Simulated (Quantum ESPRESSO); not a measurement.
# EuO: which magnetic order is lowest

A self-consistent run ends on one state, which hangs on the start. Several orders of EuO are started in Quantum ESPRESSO and their energies compared.

Calculated with Quantum ESPRESSO 7.5; PBE with U = 6 eV on Eu f (atomic projectors); plane waves with SSSP 1.3 efficiency PBE potentials, no spin-orbit coupling.

This is a report of a sequence of runs, with most program output left out.

## 1. Starting point

The structure is cubic, space group Fm-3m (No. 225). Conventional cell: a = 5.144 Å, b = 5.144 Å, c = 5.144 Å, α = 90.00°, β = 90.00°, γ = 90.00°. Eu has 6 O at 2.57 Å nearest. Nearest to O lie 6 Eu at 2.57 Å. Farther neighbours and most contacts between anions are not listed.

The cell comes from the Crystallography Open Database.

## 2. Run 1 (ferro +)

The signs are those of the starting moments on the seeded atoms, the atoms that are given a moment.

pw.in

```
&CONTROL
  calculation = 'scf'
  prefix = 'pwscf'
  outdir = './tmp'
  pseudo_dir = './pseudo'
  disk_io = 'nowf'
/
&SYSTEM
  ibrav = 0
  celldm(1) = 8
  nat = 2
  ntyp = 2
  ecutwfc = 55
  ecutrho = 440
  nbnd = 22
  occupations = 'smearing'
  smearing = 'fd'
  degauss = 0.00734986
  nspin = 2
  starting_magnetization(1) = 0.4118
  starting_magnetization(2) = 0
/
&ELECTRONS
  conv_thr = 4d-09
  electron_maxstep = 150
  mixing_beta = 0.3
/
ATOMIC_SPECIES
Eu    151.9640 Eu.paw.z_17.atompaw.wentzcovitch.v1.2.upf
O      15.9990 O.pbe-n-kjpaw_psl.0.1.UPF
CELL_PARAMETERS alat
   0.0000000000000    0.6075351382789    0.6075351382789
   0.6075351382789    0.0000000000000    0.6075351382789
   0.6075351382789    0.6075351382789    0.0000000000000
ATOMIC_POSITIONS crystal
Eu      0.0000000000    0.0000000000    0.0000000000
O       0.5000000000    0.5000000000    0.5000000000
K_POINTS automatic
10 10 10 0 0 0
HUBBARD {atomic}
U Eu-4f 6.0000
```

On the command line:

```sh
> OMP_NUM_THREADS=1 mpirun -n 4 pw.x -nk 4 -in pw.in > pw.out
```

The job ended after 66 s (4 MPI ranks of Arm Neoverse N1, shared host; peak memory 0.55 GiB).

Spin moment in the atom's sphere by atom:

```
atom  spin moment in the atom's sphere (μB)
 Eu1                                   6.73
  O2                                  -0.09
```

Read from the output:

- smearing term TS: 0.004876 eV
- magnetization: 7 μB
- absolute magnetization: 7.207 μB
- final state: ferromagnetic

Spin density in the ac plane of the conventional cell at fractional y = 0.000, with atoms of Eu and O within 0.2 Å of it.

Values in e/Å³, 14 rows by 14 columns, each cell a mean:
```
 6.4  3.2  0.5  0.0  0.0  0.0 -0.1 -0.1 -0.1  0.0  0.0  0.2  1.7  5.3
 2.1  1.0  0.1  0.0  0.0  0.0  0.0  0.0  0.0  0.0  0.0  0.1  0.5  1.7
 0.2  0.1  0.0  0.0  0.0  0.0  0.0  0.0  0.0  0.0  0.0  0.0  0.1  0.2
 0.0  0.0  0.0  0.0  0.0  0.0  0.0  0.0  0.0  0.0  0.0  0.0  0.0  0.0
 0.0  0.0  0.0  0.0  0.0  0.1  0.5  0.7  0.3  0.1  0.0  0.0  0.0  0.0
-0.1  0.0  0.0  0.0  0.1  1.0  3.2  4.0  1.9  0.3  0.0  0.0  0.0 -0.1
-0.1 -0.1  0.0  0.0  0.2  2.1  6.4  7.8  4.0  0.7  0.0  0.0  0.0 -0.1
-0.1 -0.1  0.0  0.0  0.2  1.7  5.3  6.4  3.2  0.5  0.0  0.0  0.0 -0.1
 0.0  0.0  0.0  0.0  0.1  0.5  1.7  2.1  1.0  0.1  0.0  0.0  0.0  0.0
 0.0  0.0  0.0  0.0  0.0  0.1  0.2  0.2  0.1  0.0  0.0  0.0  0.0  0.0
 0.0  0.0  0.0  0.0  0.0  0.0  0.0  0.0  0.0  0.0  0.0  0.0  0.0  0.0
 0.7  0.3  0.1  0.0  0.0  0.0  0.0  0.0  0.0  0.0  0.0  0.0  0.1  0.5
 4.0  1.9  0.3  0.0  0.0  0.0 -0.1 -0.1  0.0  0.0  0.0  0.1  1.0  3.2
 7.8  4.0  0.7  0.0  0.0  0.0 -0.1 -0.1 -0.1  0.0  0.0  0.2  2.1  6.4
```
Columns run along a (5.1 Å), rows up along c (5.1 Å), edges of the conventional cell, whose origin can differ from the input's. Atoms in or near the plane, at fractional coordinates: Eu at (0.00, 0.00), Eu at (0.50, 0.50), O at (0.50, 0.00), O at (0.00, 0.50).

Valence density in the ac plane of the conventional cell at fractional y = 0.000, with atoms of Eu and O within 0.2 Å of it. It is the smooth field of the valence electrons, not physical close to the nuclei.

Ten even steps from '_' (0 e/Å³) to '@' (10 e/Å³), each cell a mean:
```
%%++..____..==++::______--##
--::________....________..--
____________________________
____________________________
____________....____________
--..______::++**--________::
++--______--%%@@**..____..++
++::______--##%%++..____..==
..________..----::________..
____________________________
____________________________
..________________________..
**--________::--..______::++
@@**..____..++++--______--%%
```
Columns run along a (5.1 Å), rows up along c (5.1 Å), edges of the conventional cell, whose origin can differ from the input's. Atoms in or near the plane, at fractional coordinates: Eu at (0.00, 0.00), Eu at (0.50, 0.50), O at (0.50, 0.00), O at (0.00, 0.50).

## 3. Start 2: antiferro q=(0,1/2,1/2) +−

The cell is doubled to 4 atoms to hold this order. The wavevector q is in fractions of the reciprocal vectors of the crystal's primitive cell, as the cells of these inputs are built from it; moments change sign between cells as cos(2π q·R).

pw.in

```
&CONTROL
  calculation = 'scf'
  prefix = 'pwscf'
  outdir = './tmp'
  pseudo_dir = './pseudo'
  disk_io = 'nowf'
/
&SYSTEM
  ibrav = 0
  celldm(1) = 8
  nat = 4
  ntyp = 3
  ecutwfc = 55
  ecutrho = 440
  nbnd = 32
  occupations = 'smearing'
  smearing = 'fd'
  degauss = 0.00734986
  nspin = 2
  starting_magnetization(1) = 0.4118
  starting_magnetization(2) = -0.4118
  starting_magnetization(3) = 0
/
&ELECTRONS
  conv_thr = 8d-09
  electron_maxstep = 150
  mixing_beta = 0.3
/
ATOMIC_SPECIES
Eu1   151.9640 Eu.paw.z_17.atompaw.wentzcovitch.v1.2.upf
Eu2   151.9640 Eu.paw.z_17.atompaw.wentzcovitch.v1.2.upf
O      15.9990 O.pbe-n-kjpaw_psl.0.1.UPF
CELL_PARAMETERS alat
   0.0000000000000    0.6075351382789    0.6075351382789
   1.2150702765578    0.0000000000000    1.2150702765578
   1.2150702765578    0.6075351382789    0.6075351382789
ATOMIC_POSITIONS crystal
Eu1     0.0000000000    0.0000000000    0.0000000000
Eu2     0.0000000000    0.5000000000    0.0000000000
O       0.5000000000    0.0000000000    0.5000000000
O       0.5000000000    0.5000000000    0.5000000000
K_POINTS automatic
10 5 10 0 0 0
HUBBARD {atomic}
U Eu1-4f 6.0000
U Eu2-4f 6.0000
```

Elapsed: 6.6 min, on 4 MPI ranks; peak memory 1.4 GiB; 27 min of CPU time.

Spin moment in the atom's sphere by atom:

| atom | spin moment in the atom's sphere (μB) |
| --- | --- |
| Eu1 | 6.71 |
| Eu2 | -6.71 |
| O3 | 0.03 |
| O4 | -0.03 |

This step gave:

```yaml
smearing_term_ts: 0.005861 eV
magnetization: 0 μB
absolute_magnetization: 14.01 μB
final_state: antiferromagnetic
```

Spin density in the ac plane of the conventional cell at fractional y = 0.000, with atoms of Eu and O within 0.2 Å of it.

Values in e/Å³, 14 rows by 14 columns, each cell a mean:
```
 6.4  3.2  0.5  0.0  0.0  0.0  0.0  0.1  0.0  0.0  0.0  0.2  1.7  5.3
 2.1  0.9  0.1  0.0  0.0  0.0  0.0  0.0  0.0  0.0  0.0  0.1  0.5  1.7
 0.2  0.1  0.0  0.0  0.0  0.0  0.0  0.0  0.0  0.0  0.0  0.0  0.1  0.2
 0.0  0.0  0.0  0.0  0.0  0.0  0.0  0.0  0.0  0.0  0.0  0.0  0.0  0.0
 0.0  0.0  0.0  0.0  0.0 -0.1 -0.5 -0.7 -0.3 -0.1  0.0  0.0  0.0  0.0
 0.0  0.0  0.0  0.0 -0.1 -0.9 -3.2 -4.0 -1.9 -0.3  0.0  0.0  0.0  0.0
 0.0  0.0  0.0  0.0 -0.2 -2.1 -6.4 -7.8 -4.0 -0.7  0.0  0.0  0.0  0.0
-0.1  0.0  0.0  0.0 -0.2 -1.7 -5.3 -6.4 -3.2 -0.5  0.0  0.0  0.0  0.0
 0.0  0.0  0.0  0.0 -0.1 -0.5 -1.7 -2.1 -0.9 -0.1  0.0  0.0  0.0  0.0
 0.0  0.0  0.0  0.0  0.0 -0.1 -0.2 -0.2 -0.1  0.0  0.0  0.0  0.0  0.0
 0.0  0.0  0.0  0.0  0.0  0.0  0.0  0.0  0.0  0.0  0.0  0.0  0.0  0.0
 0.7  0.3  0.1  0.0  0.0  0.0  0.0  0.0  0.0  0.0  0.0  0.0  0.1  0.5
 4.0  1.9  0.3  0.0  0.0  0.0  0.0  0.0  0.0  0.0  0.0  0.1  0.9  3.2
 7.8  4.0  0.7  0.0  0.0  0.0  0.0  0.0  0.0  0.0  0.0  0.2  2.1  6.4
```
Columns run along a (5.1 Å), rows up along c (5.1 Å), edges of the conventional cell, whose origin can differ from the input's. Atoms in or near the plane, at fractional coordinates: Eu at (0.00, 0.00), Eu at (0.50, 0.50), O at (0.50, 0.00), O at (0.00, 0.50).

Valence density in the ac plane of the conventional cell at fractional y = 0.000, with atoms of Eu and O within 0.2 Å of it. It is the smooth field of the valence electrons, not physical close to the nuclei.

Ten even steps from '0' (0 e/Å³) to '9' (10 e/Å³), each cell a mean:
```
85100145200037
32000011000013
00000000000000
00000000000000
00000011000000
31000256300002
53000389610015
52000378510014
10000133200001
00000000000000
00000000000000
10000000000001
63000023100025
96100155300038
```
Columns run along a (5.1 Å), rows up along c (5.1 Å), edges of the conventional cell, whose origin can differ from the input's. Atoms in or near the plane, at fractional coordinates: Eu at (0.00, 0.00), Eu at (0.50, 0.50), O at (0.50, 0.00), O at (0.00, 0.50).

## 4. Run 3 (antiferro q=(0,0,1/2) +−)

The cell is doubled to 4 atoms to hold this order.

pw.in: that of step 3 with these lines changed.

```diff
@@ -34,11 +34,11 @@
    0.0000000000000    0.6075351382789    0.6075351382789
-   1.2150702765578    0.0000000000000    1.2150702765578
-   1.2150702765578    0.6075351382789    0.6075351382789
+   0.6075351382789    0.0000000000000    0.6075351382789
+   1.2150702765578    1.2150702765578    0.0000000000000
 ATOMIC_POSITIONS crystal
 Eu1     0.0000000000    0.0000000000    0.0000000000
-Eu2     0.0000000000    0.5000000000    0.0000000000
-O       0.5000000000    0.0000000000    0.5000000000
-O       0.5000000000    0.5000000000    0.5000000000
+Eu2     0.0000000000    0.0000000000    0.5000000000
+O       0.5000000000    0.5000000000    0.2500000000
+O       0.5000000000    0.5000000000    0.7500000000
 K_POINTS automatic
-10 5 10 0 0 0
+10 10 5 0 0 0
 HUBBARD {atomic}
```

Run time: 4.2 min. Hardware: 4 MPI ranks; peak memory 1.3 GiB; 17 min of CPU time.

Spin moment in the atom's sphere by atom:

```csv
atom,spin moment in the atom's sphere (μB)
Eu1,6.72
Eu2,-6.72
O3,0.00
O4,0.00
```

Read from the output:

| Quantity | Value |
| --- | --- |
| smearing term TS | 0.005565 eV |
| magnetization | 0 μB |
| absolute magnetization | 14.03 μB |
| final state | antiferromagnetic |

## 5. What a mistake does

One input was spoiled on purpose, to see how the program answers.

pw.in

```
&CONTROL
  calculation = 'scf'
  prefix = 'pwscf'
  outdir = './tmp'
  pseudo_dir = './pseudo'
  disk_io = 'nowf'
/
&SYSTEM
  ibrav = 0
  nat = 2
  ntyp = 2
  ecutwfc = 55
  ecutrho = 440
  nbnd = 22
  occupations = 'smearing'
  smearing = 'fd'
  degauss = 0.00734986
  nspin = 2
  starting_magnetization(1) = 0.4118
  starting_magnetization(2) = 0
/
&ELECTRONS
  conv_thr = 4d-09
  electron_maxstep = 6
  mixing_beta = 0.3
/
ATOMIC_SPECIES
Eu    151.9640 Eu.paw.z_17.atompaw.wentzcovitch.v1.2.upf
O      15.9990 O.pbe-n-kjpaw_psl.0.1.UPF
CELL_PARAMETERS angstrom
   0.0000000000    2.5719500000    2.5719500000
   2.5719500000    0.0000000000    2.5719500000
   2.5719500000    2.5719500000    0.0000000000
ATOMIC_POSITIONS crystal
Eu      0.0000000000    0.0000000000    0.0000000000
O       0.5000000000    0.5000000000    0.5000000000
K_POINTS automatic
10 10 10 0 0 0
HUBBARD {atomic}
U Eu-4f 6.0000
```

Elapsed: 33 s, on 4 MPI ranks; peak memory 0.66 GiB.

Residual by cycle:

cycle, log10 residual and a bar from the least value:
```
        1        1.0 ##############################
        2        0.2 ########################
        3       -0.3 ####################
        4       -0.7 ################
        5       -2.7 
        6       -2.3 ###
```

The run stopped without converging, so none of its numbers is a property of the system.

After 6 cycles the residual stands at 0.0047. The cap of 6 cycles in the input ended the loop.

The fault put into the input: too few SCF iterations.

## 6. Energies of the orders

An order is kept where moments of 0.15 μB or more survive with the typed signs; meshes match where a doubled cell samples the same k points as the first cell.

Orders:

```
                     start        final state  typed order kept  energy over the lowest (meV a seeded atom)  largest site moment (μB)  net moment (μB a cell of the first run)  mesh matched  CPU time (s)
                   ferro +      ferromagnetic               yes                                           0                     6.726                                        7           yes         262.5
antiferro q=(0,1/2,1/2) +-  antiferromagnetic               yes                                       31.09                      6.71                                        0           yes          1593
  antiferro q=(0,0,1/2) +-  antiferromagnetic               yes                                       30.67                     6.715                                        0           yes          1011
```

## 7. A Heisenberg model

E = −Σ J e·e over ordered pairs of unit vectors, so each pair counts twice. As many shells are taken as there are differences of energy, so the couplings are solved for and no residual tests the model; further shells are folded in, and shells whose pairs keep their relative signs in all orders cancel and are not probed. Couplings from the energies:

| pair | distance (Å) | neighbours an atom | J (meV) |
| --- | --- | --- | --- |
| Eu-Eu | 3.637 | 12 | 1.943 |
| Eu-Eu | 5.144 | 6 | 0.6127 |

## 8. The lowest state again, with its states saved

pw.in

```
&CONTROL
  calculation = 'scf'
  prefix = 'pwscf'
  outdir = './tmp'
  pseudo_dir = './pseudo'
  disk_io = 'low'
/
&SYSTEM
  ibrav = 0
  celldm(1) = 8
  nat = 2
  ntyp = 2
  ecutwfc = 55
  ecutrho = 440
  nbnd = 26
  occupations = 'smearing'
  smearing = 'fd'
  degauss = 0.00734986
  nspin = 2
  starting_magnetization(1) = 0.4118
  starting_magnetization(2) = 0
/
&ELECTRONS
  conv_thr = 4d-09
  electron_maxstep = 150
  mixing_beta = 0.3
/
ATOMIC_SPECIES
Eu    151.9640 Eu.paw.z_17.atompaw.wentzcovitch.v1.2.upf
O      15.9990 O.pbe-n-kjpaw_psl.0.1.UPF
CELL_PARAMETERS alat
   0.0000000000000    0.6075351382789    0.6075351382789
   0.6075351382789    0.0000000000000    0.6075351382789
   0.6075351382789    0.6075351382789    0.0000000000000
ATOMIC_POSITIONS crystal
Eu      0.0000000000    0.0000000000    0.0000000000
O       0.5000000000    0.5000000000    0.5000000000
K_POINTS automatic
10 10 10 0 0 0
HUBBARD {atomic}
U Eu-4f 6.0000
```

Elapsed: 67 s, on 4 MPI ranks; peak memory 0.69 GiB; 4.5 min of CPU time.

This step gave:

```yaml
smearing_term_ts: 0.004874 eV
magnetization: 7 μB
absolute_magnetization: 7.207 μB
final_state: ferromagnetic
largest_moment: 6.726 μB
```

## 9. Projections on atomic orbitals

projwfc.x projects the saved states on orthogonalised atomic orbitals of the pseudopotential files.

It took 4.6 s on 4 MPI ranks; peak memory 0.28 GiB; 19 s of CPU time.

```csv
atom,moment in the sphere (μB),Löwdin moment (μB),Löwdin charge (e)
Eu1,6.726,7.087,16.752
O2,-0.090,-0.096,6.213
```

## 10. Occupations of the corrected shells in the lowest state

Occupations of the Hubbard shells:

```csv
block,type,shell,spin,electrons,occupation numbers
1,Eu,4f,up,6.899,0.981 0.983 0.983 0.983 0.990 0.990 0.990
1,Eu,4f,down,0.0223,0.000 0.002 0.002 0.002 0.005 0.005 0.005
```

## 11. Results

* lowest state found: ferromagnetic (from ferro +)
* largest site moment: 6.73 μB
* next state with moments: antiferromagnetic, 30.7 meV a seeded atom higher
* J of the weightiest shell (Eu-Eu, 3.64 Å; E = −Σ J e·e, ordered pairs): 1.94 meV

**Reading.** The largest moment changes by 0.25 % between the kept orders, as for well localised moments. The largest moment reads 6.73 μB in the sphere and 7.09 μB by Löwdin projection; a site moment hangs on how space is shared out. This is the lowest of 3 collinear or spinless starts, no proof of the ground state. The 4f shell is half filled, so the spin-only picture is fair. Energies are free energies at an electronic temperature of 1160 K, which lowers moments and differences where the moments are itinerant.

[Logs and program files are shortened in this print: banners, set-up blocks, solver, clock and traceback lines can be left out without a mark of their own.]

[Logs are printed without paths, hosts, clocks, repeated set-up lines and the standing remarks that a program may print on its own settings, such as how far it seeks lower states.]

[Hosts, paths, dates, database ids (printed as entryN), source tags and the programs' standing remarks are cut or masked in the printed files.]

[Where a cell is said to come from a database of computed structures, the database is the Materials Project.]
